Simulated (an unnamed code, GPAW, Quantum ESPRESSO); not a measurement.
# Bands by layer and vacuum level of monolayer T-SnSe2, part 2 of 9

Wanted: the bands by layer, the work function or ionisation potential, and valence spectra of monolayer T-SnSe2. Spin–orbit coupling is left out of the bands unless a step names it.

unnamed code, Quantum ESPRESSO 7.5 and GPAW 26.7.0; DFT, PBE, plane-wave PAW, default files, scalar-relativistic (the session's first sound run).

So far, gap on the k-mesh (eV): step 2 (the crystal that the slab is cut from) 0.725.

**4. Bands by layer**

The main run: bands along the zone's path, the projected DOS and the planar potential.

input.yaml reads:

```yaml
crystal:
  lattice:
    - [3.8286823885, 0.0, 0.0]
    - [-1.9143411942, 3.3157362114, 0.0]
    - [0.0, 0.0, 18.055728]
  atoms:
    - { symbol: Se, position: [0.3333333333, 0.6666666667, 0.5885486544] }
    - { symbol: Sn, position: [0.0, 0.0, 0.5] }
    - { symbol: Se, position: [0.6666666667, 0.3333333333, 0.4114513456] }
kpoints:
  mp_grid: { grid: [12, 12, 1] }
scf:
  occupations: { method: fermi_dirac, width: 0.02 }
  n_extra_bands: 8
hamiltonian:
  xc: pbe
  pseudopotentials: { kind: paw }
output:
  forces: true
  write_potential: true
  volumetric_format: []
  efg: { contact_densities: true }
  dos:
    projected: true
    de: 0.05
    e_range: [-30, 12]
    method: { smearing: { sigma: 0.12, scheme: gaussian } }
  eigenstates:
    kpoints:
      - [0.33333333, 0.33333333, 0.0]
      - [0.31666667, 0.31666667, 0.0]
      - [0.3, 0.3, 0.0]
      - [0.28333333, 0.28333333, 0.0]
      - [0.26666667, 0.26666667, 0.0]
      - [0.25, 0.25, 0.0]
      # [... 40 more points ...]
      - [0.36666667, 0.26666667, 0.0]
      - [0.35, 0.3, 0.0]
    e_range: [-8.0, 6.0]
    unfold:
      supercell_matrix: [[1, 0, 0], [0, 1, 0], [0, 0, 1]]
      layers:
        axis: 3
        edges: [0.189915, 0.433588, 0.46677, 0.53323, 0.566412, 0.810085]
```

The run is started by

```console
$ dft run input.yaml --threads 8 --pin off --max-ram 14336MiB --backend cpu --events-out ev --progress --plain --runs-dir out
```

Numbers of over 12 decimals in the logs are rounded to 6 here.

Output:

```text
[...]
Crystal: 3 atoms, lattice volume = 229.216 Å³
Basis set: ecut = 420 eV, 4429 PW (Γ), exchange–correlation on 54×54×250 points (8 copies of the dense FFT grid, shifted against one another)
Bands: 31, of which v1, the nominal top of the filled ones, is band 23 counted from 1 (22 counted from 0)
Symmetry: 12 space group operations
[...]
k-points: 19 of 144
[...]
SCF iter   1: F=—  HF=-16963.377181 eV  |F-HF|=—  |Δ(HF+E_count)|=         —  Δρ=9.19e-4  dr2=4.47e-3  ethr=1.77e-3  ⟨swp⟩=8.0  Hψ=2973  notcnv=0
[...]
SCF iter   6: F=-16963.378665 eV  HF=-16963.378665 eV  |F-HF|=5.28e-9  |Δ(HF+E_count)|=   2.14e-8  Δρ=5.54e-6  dr2=6.50e-8  ethr=2.17e-10  ⟨swp⟩=17.3  Hψ=4998  notcnv=0
SCF 1 converged in 6 iterations: F = -16963.378665 eV  dr2 = 6.50e-8
[...]
NSCF: frozen V_eff on 48 k-points
WARN: The input density's exchange-correlation potential varies sharply where the density is thin. Do not read a vacuum level from v_tot or v_xc, or from such a field of the output density. On a cell that repeats whose density bears no net charge and no dipole along the vacuum's axis use v_es (v_loc + v_h of the components); under efield.dipole_correction with no amplitude use v_es + v_field, which holds any external [...]
SCF converged after 6 iterations
Free energy (F): -16963.378665 eV
[...]
Internal energy: -16963.378665 eV  (E = F + TS)
E sigma→0 (E₀):  -16963.378665 eV
Fermi energy:    -0.862134 eV
[...]
--- Forces (eV/Å), atoms counted from 1 ---
  atom   1  Se    -0.00000000     0.00000000     0.08479192
  atom   2  Sn     0.00000000     0.00000000     0.00000000
  atom   3  Se     0.00000000    -0.00000000    -0.08479192
  max |Σ_I F_I| component: 9.25e-18 eV/Å
[...]
atom   1  Se V_zz =    -6.943032   η = 0.0000   by run symmetry: allowed
            electrostatic potential = -4700.915713 V   contact ρ = 262890.578730 e/Å³
  atom   2  Sn V_zz =    -0.619675   η = 0.0000   by run symmetry: allowed
            electrostatic potential = -8160.376168 V   contact ρ = 1236327.716253 e/Å³
  atom   3  Se V_zz =    -6.943032   η = 0.0000   by run symmetry: allowed
            electrostatic potential = -4700.915713 V   contact ρ = 262890.578730 e/Å³
--- Band table (eV; the first three rows and the last of 19) ---
  k-point 0: bands = [... 19 lower, -1.7179, -1.7179, -1.3314, -1.3314, 0.3331, 1.8573, 3.3661, 3.3661, ... 4 higher]
  k-point 1: bands = [... 19 lower, -2.3358, -1.9502, -1.6982, -1.2678, 0.7157, 2.2989, 3.1956, 3.5272, ... 4 higher]
  k-point 2: bands = [... 19 lower, -2.5153, -2.3750, -2.2276, -1.2701, 0.9790, 2.6020, 3.6768, 3.9031, ... 4 higher]
  k-point 18: bands = [... 19 lower, -4.8899, -4.5227, -2.1325, -2.1325, 0.5344, 3.9613, 3.9613, 5.3236, ... 4 higher]
```

The job ended after 2.5 s (8 threads of AMD EPYC 9B14 (Zen 4), shared host; peak memory 0.89 GiB; 14 s of CPU time).

Numbers from this step:

| Item | Value |
| --- | --- |
| free energy | -16963.3787 eV |
| Fermi energy | -0.8621 eV |
| gap on the k-mesh | 0.7845 eV |
| share of occupied states in no projected shell | 0.0047 of the occupied states in the window |
| ionisation potential, upper face | 5.984 eV |
| upper vacuum level less the lowest empty level (Kohn–Sham affinity) | 5.199 eV |
| ionisation potential, lower face | 5.984 eV |

A(k,E), total over k along the path and E. Zero: valence-band maximum.

Ten even steps from '0' (0.0 eV⁻¹) to '9' (3.8 eV⁻¹), each cell a mean:
```
863114422331101464123334437878
001333466458886400000000120000
000000001320001334433433200000
000000000023332000000000000000
000000000000100000000000000000
000133443430002343000000000000
442210000004341001320000003444
000000000000000000013332330000
000000000000000000000011000000
000000002578984344343432100000
744433685338688624344444677567
133334333795447695100000000221
000033104400000314654221000000
002310263000000031034555773100
332245510000000002200000013533
986543000000000000231000000269
001100000000000000003433434310
000000000000000000000000000000
000000000011111000000000000000
000000333322222333410000000000
000242000000000000023200000000
443200000000000000000133333344
```
Columns: k along the path (Å⁻¹) from 0 to 2.59; rows upwards: E (eV) from -7.29 to 5.37.

A(k,E), top over k along the path and E. Zero: valence-band maximum.

Values in eV⁻¹, 12 rows by 16 columns, each cell a mean:
```
0.43 0.27 0.34 0.44 0.38 0.29 0.35 0.32 0.35 0.20 0.20 0.24 0.30 0.36 0.45 0.43
0.01 0.01 0.01 0.02 0.14 0.26 0.08 0.17 0.20 0.22 0.21 0.24 0.22 0.07 0.01 0.01
0.01 0.01 0.02 0.09 0.22 0.09 0.15 0.07 0.10 0.02 0.01 0.01 0.01 0.01 0.01 0.01
0.36 0.29 0.26 0.18 0.04 0.19 0.22 0.22 0.14 0.24 0.22 0.03 0.01 0.13 0.30 0.36
0.01 0.01 0.01 0.01 0.02 0.04 0.07 0.07 0.07 0.04 0.06 0.24 0.27 0.15 0.02 0.01
0.44 0.33 0.27 0.53 0.60 0.78 1.14 0.99 0.58 0.55 0.59 0.59 0.55 0.55 0.44 0.48
0.18 0.30 0.47 0.38 0.44 0.61 0.33 0.42 0.61 0.56 0.28 0.10 0.06 0.04 0.13 0.12
0.11 0.28 0.26 0.36 0.28 0.01 0.01 0.01 0.14 0.19 0.29 0.39 0.41 0.47 0.31 0.11
0.64 0.44 0.36 0.10 0.01 0.00 0.00 0.00 0.01 0.09 0.22 0.13 0.02 0.04 0.34 0.63
0.01 0.01 0.01 0.01 0.01 0.01 0.01 0.01 0.01 0.01 0.01 0.14 0.25 0.23 0.05 0.01
0.00 0.01 0.02 0.15 0.20 0.22 0.19 0.20 0.22 0.19 0.08 0.01 0.01 0.01 0.01 0.00
0.12 0.13 0.14 0.02 0.01 0.00 0.00 0.00 0.01 0.01 0.08 0.16 0.14 0.12 0.11 0.13
```
Columns: k along the path (Å⁻¹) from 0 to 2.59; rows upwards: E (eV) from -7.29 to 5.37.

A(k,E), middle over k along the path and E. Zero: valence-band maximum.

Values in eV⁻¹, 12 rows by 16 columns, each cell a mean:
```
0.55 0.35 0.42 0.52 0.45 0.55 0.77 0.65 0.52 0.23 0.15 0.18 0.20 0.32 0.58 0.57
0.01 0.01 0.02 0.02 0.16 0.27 0.08 0.16 0.21 0.20 0.15 0.15 0.13 0.04 0.01 0.01
0.01 0.01 0.02 0.07 0.17 0.06 0.12 0.05 0.08 0.02 0.01 0.01 0.00 0.00 0.01 0.01
0.20 0.17 0.17 0.13 0.03 0.13 0.18 0.16 0.10 0.20 0.18 0.02 0.01 0.09 0.18 0.20
0.01 0.01 0.01 0.01 0.01 0.01 0.02 0.02 0.01 0.01 0.04 0.19 0.21 0.11 0.01 0.01
0.16 0.11 0.09 0.13 0.15 0.23 0.38 0.33 0.17 0.14 0.16 0.15 0.15 0.14 0.14 0.17
0.06 0.08 0.13 0.13 0.22 0.31 0.12 0.18 0.28 0.28 0.20 0.08 0.04 0.02 0.04 0.04
0.04 0.13 0.21 0.33 0.20 0.01 0.00 0.00 0.11 0.14 0.14 0.28 0.33 0.38 0.20 0.05
0.51 0.40 0.31 0.07 0.01 0.00 0.00 0.00 0.00 0.08 0.19 0.10 0.02 0.03 0.29 0.49
0.01 0.01 0.01 0.01 0.01 0.01 0.01 0.01 0.01 0.01 0.01 0.10 0.18 0.17 0.04 0.01
0.01 0.01 0.04 0.25 0.30 0.30 0.26 0.27 0.32 0.31 0.14 0.01 0.01 0.01 0.01 0.01
0.38 0.34 0.29 0.04 0.01 0.01 0.01 0.01 0.01 0.01 0.16 0.34 0.31 0.28 0.31 0.39
```
Columns: k along the path (Å⁻¹) from 0 to 2.59; rows upwards: E (eV) from -7.29 to 5.37.

Peaks of A(k,E) at the labelled points: for each region the eleven nearest the zero at most, each over 6 % of that point's highest, and the highest may be left out; weight and spread sum the levels within three half widths or 0.3 eV, so near peaks share levels. Peaks of the spectral function, the first 40 of 66 rows:

| point | weight on | E (eV) | A (1/eV) | weight near the peak | rms spread of levels (eV) |
| --- | --- | --- | --- | --- | --- |
| K | total | -7.07 | 6.265 | 1 | 0 |
| K | total | -3.61 | 12.56 | 2 | 0 |
| K | total | -3.25 | 6.604 | 1 | 0 |
| K | total | -0.87 | 12.29 | 2 | 0 |
| K | total | 1.81 | 6.345 | 1 | 0 |
| K | total | 5.23 | 12.68 | 2 | 0 |
| K | top | -7.07 | 0.78 | 0.124 | 0 |
| K | top | -3.61 | 3.117 | 0.495 | 0 |
| K | top | -3.25 | 2.103 | 0.321 | 0 |
| K | top | -0.87 | 4.108 | 0.669 | 0 |
| K | top | 1.81 | 2.207 | 0.348 | 0 |
| K | top | 5.23 | 3.2 | 0.505 | 0 |
| K | middle | -7.07 | 2.49 | 0.398 | 0 |
| K | middle | -3.61 | 3.265 | 0.524 | 0 |
| K | middle | -3.25 | 0.448 | 0.061 | 0 |
| K | middle | -0.87 | 1.46 | 0.238 | 0 |
| K | middle | 1.81 | 1.221 | 0.192 | 0 |
| K | middle | 5.23 | 4.166 | 0.657 | 0 |
| Γ | total | -5.63 | 6.348 | 1 | 0 |
| Γ | total | -1.15 | 6.455 | 1 | 0 |
| Γ | total | -0.45 | 12.89 | 2 | 0 |
| Γ | total | -0.05 | 12.54 | 2 | 0 |
| Γ | total | 1.61 | 6.344 | 1 | 0 |
| Γ | total | 3.13 | 6.398 | 1 | 0 |
| Γ | total | 4.63 | 12.44 | 2 | 0 |
| Γ | top | -5.63 | 1.612 | 0.254 | 0 |
| Γ | top | -1.15 | 2.008 | 0.311 | 0 |
| Γ | top | -0.45 | 3.957 | 0.613 | 0 |
| Γ | top | -0.05 | 4.288 | 0.686 | 0 |
| Γ | top | 1.61 | 1.453 | 0.229 | 0 |
| Γ | top | 3.13 | 1.389 | 0.217 | 0 |
| Γ | top | 4.63 | 2.003 | 0.321 | 0 |
| Γ | middle | -5.63 | 2.163 | 0.341 | 0 |
| Γ | middle | -1.15 | 0.726 | 0.112 | 0 |
| Γ | middle | -0.45 | 1.615 | 0.252 | 0 |
| Γ | middle | -0.05 | 1.059 | 0.167 | 0 |
| Γ | middle | 1.61 | 1.223 | 0.193 | 0 |
| Γ | middle | 3.13 | 1.101 | 0.172 | 0 |
| Γ | middle | 4.63 | 5.128 | 0.827 | 0 |
| M | total | -6.97 | 6.182 | 1 | 0 |

The DOS has structure finer than the step of the table below, so its rows give means over 1 eV, whole bins alone (the curve runs from -23.0 to 6.98 eV). Peaks (eV: height): total -21.1: 41.7, -11.6: 5.49, -0.7: 5.43, 5.4: 5.58; Se 4p -3.0: 1.61, -2.4: 2.85, -0.7: 5.17, 5.4: 1.59; Se 4s -11.6: 4.94; Sn 5p -3.0: 0.689, -2.4: 0.945, 4.5: 1.57, 5.3: 2.52; Sn 5s -13.3: 0.190, -6.9: 1.45, 1.9: 0.812, 2.2: 0.513.

The DOS by E, zero at the valence-band maximum; means over each step; values in states/eV/cell:

```
E (eV)    total    Se 4p    Se 4s    Sn 5p    Sn 5s    Sn 4d
   -22  0.00320   1.2e-5   1.5e-5        0        0  0.00317
   -21    10.00   0.0202   0.0139  0.00206   2.2e-4     9.96
   -20        0        0        0        0        0        0
   -19        0        0        0        0        0        0
   -18        0        0        0        0        0        0
   -17        0        0        0        0        0        0
   -16        0        0        0        0        0        0
   -15        0        0        0        0        0        0
   -14   0.0266   9.6e-4   0.0178   6.1e-4  0.00723        0
   -13    0.822   0.0313    0.551   0.0921    0.146   3.6e-4
   -12     2.84   0.0257     2.36    0.374   0.0657   0.0123
   -11    0.311  0.00135    0.282   0.0192  0.00506  0.00248
   -10        0        0        0        0        0        0
    -9        0        0        0        0        0        0
    -8        0        0        0        0        0        0
    -7     1.04    0.353   0.0755   6.2e-4    0.608   7.5e-4
    -6    0.945    0.315    0.202   3.8e-4    0.422   4.5e-4
    -5   0.0192  0.00895  0.00330  0.00285  0.00390        0
    -4     1.34    0.823   0.0471    0.449  0.00131  0.00111
    -3     1.64     1.10   0.0555    0.450   0.0174  0.00173
    -2     2.17     1.60   0.0526    0.477   0.0167  0.00179
    -1     3.36     3.13   0.0225    0.149   0.0163  0.00937
     0     1.48     1.42  0.00370   0.0248  0.00163  0.00507
     1    0.567    0.339  0.00378   0.0145    0.185   3.4e-4
     2     1.43    0.886   0.0104   0.0361    0.459   4.5e-4
     3   0.0386  0.00440  0.00658   0.0241   8.8e-4        0
     4     1.15    0.240    0.108    0.686  0.00546   7.5e-5
     5     3.16    0.852    0.106     1.62  0.00305   1.5e-4
     6     3.36    0.534   0.0351    0.923  0.00327   8.4e-5
```

Simulated valence spectra by photon energy, shown to 13 eV, since a deeper line would dwarf them at some energies; the 100 % can be that line's tail at the edge; this run's widths, added to any smearing of the DOS itself: Gaussian 0.35 eV, Lorentzian 0.1 eV plus 0.08 an eV of depth. Table of intensity by binding energy, zero at the valence-band maximum; values in % of the maximum within 13 eV:

```
binding energy (eV)  21.2 eV  60 eV  600 eV  1486.7 eV  9251.7 eV
               -1.0     1.53   9.75    2.74       2.52       1.67
               -0.5     3.61   12.0    4.86       4.63       3.10
                0.0     31.1   37.4    31.9       31.6       20.9
                0.5     94.5   95.1    94.5       94.4       63.0
                1.0     82.0   82.7    82.7       83.0       57.1
                1.5     35.2   41.0    37.1       37.7       28.2
                2.0     41.8   47.0    44.5       45.7       36.2
                2.5     46.9   52.7    50.6       52.4       42.9
                3.0     31.5   41.1    35.2       36.6       30.8
                3.5     25.5   37.1    29.3       30.5       26.1
                4.0     23.3   35.5    27.2       28.3       24.7
                4.5     9.97   24.5    13.5       13.9       12.9
                5.0     3.93   21.0    8.20       8.37       9.53
                5.5     5.40   27.0    13.9       15.0       21.6
                6.0     7.60   33.8    20.4       22.6       35.2
                6.5     8.42   36.6    22.4       24.8       39.6
                7.0     7.71   36.1    20.4       22.4       35.5
                7.5     2.93   28.2    9.93       10.3       14.5
                8.0     1.22   26.8    6.60       6.40       7.64
                8.5    0.713   28.1    6.09       5.74       6.34
                9.0    0.490   30.4    6.45       6.07       6.72
                9.5    0.367   33.7    7.43       7.13       8.37
               10.0    0.289   38.4    9.38       9.33       12.0
               10.5    0.236   46.0    13.6       14.2       20.5
               11.0        -   62.0    24.3       26.9       43.3
               11.5        -   89.8    44.8       51.4       87.5
               12.0        -   96.4    48.8       56.0       95.5
               12.5        -   85.9    36.8       41.3       68.0
```

Maxima picked by a test of local sharpness, so broad peaks and shoulders can be missing; peaks within 0.45 eV of a curve's cut are left out. Valence peaks, by row:

```csv
photon energy (eV),binding energy (eV),height (% of the maximum within 13 eV),main shell,its share (%)
21.2,6.744,8.874,Se 4p,98.34
21.2,2.344,50.5,Se 4p,91.1
21.2,0.6443,100,Se 4p,99.08
60,21.09,4856,Sn 4d,99.99
60,11.84,98,Sn 4d,58.02
60,6.744,37.96,Sn 4d,54.08
60,2.344,55.26,Se 4p,58.75
60,0.6443,100,Se 4p,69.91
600,21.09,626.4,Sn 4d,99.91
600,11.79,50.68,Se 4s,79.01
600,6.694,23.15,Sn 5s,37.11
600,2.344,54.1,Se 4p,80.93
600,0.6443,100,Se 4p,94.28
1487,21.09,464.3,Sn 4d,99.86
1487,11.79,58.38,Se 4s,83.71
1487,6.694,25.64,Sn 5s,42.58
1487,2.344,55.97,Se 4p,78.52
1487,0.6943,100,Se 4p,94.56
9252,21.09,119.8,Sn 4d,99.16
9252,11.79,100,Se 4s,92.4
9252,6.694,41.12,Sn 5s,65.24
9252,2.344,45.42,Se 4p,63.4
9252,0.6943,67.22,Se 4p,92.16
```

From the valence-band maximum. Table of planar mean, electrostatic potential by z:

z (Å), planar mean, electrostatic potential (eV) and a bar from the least value:
```
      0.0       5.98 ##############################
      0.5       5.98 ##############################
      1.0       5.98 ##############################
      1.5       5.98 ##############################
      2.0       5.98 ##############################
      2.5       5.98 ##############################
      3.0       5.98 ##############################
      3.5       5.98 ##############################
      4.0       5.98 ##############################
      4.5       5.98 ##############################
      5.0       5.95 ##############################
      5.5       5.85 ##############################
      6.0       5.38 ############################
      6.5       3.24 #####################
      7.0      -0.82 #########
      7.5      -2.14 #####
      8.0      -3.40 #
      8.5      -3.25 #
      9.0      -0.82 #########
      9.5      -2.99 ##
     10.0      -3.58 
     10.5      -2.25 ####
     11.0      -1.05 ########
     11.5       2.68 ####################
     12.0       5.28 ############################
     12.5       5.82 #############################
     13.0       5.95 ##############################
     13.5       5.98 ##############################
     14.0       5.98 ##############################
     14.5       5.98 ##############################
     15.0       5.98 ##############################
     15.5       5.98 ##############################
     16.0       5.98 ##############################
     16.5       5.98 ##############################
     17.0       5.98 ##############################
     17.5       5.98 ##############################
```

[end of part 2 of 9]

[Logs are printed without paths, hosts, clocks, repeated set-up lines and the standing remarks that a program may print on its own settings, such as how far it seeks lower states.]

[Hosts, paths, dates, database ids (printed as entryN), source tags and the programs' standing remarks are cut or masked in the printed files.]

[Maps of the electrostatic potential energy from the unnamed code leave out the sawtooth potential of an applied field or a dipole correction, so their vacuum need not be flat; work functions include it.]
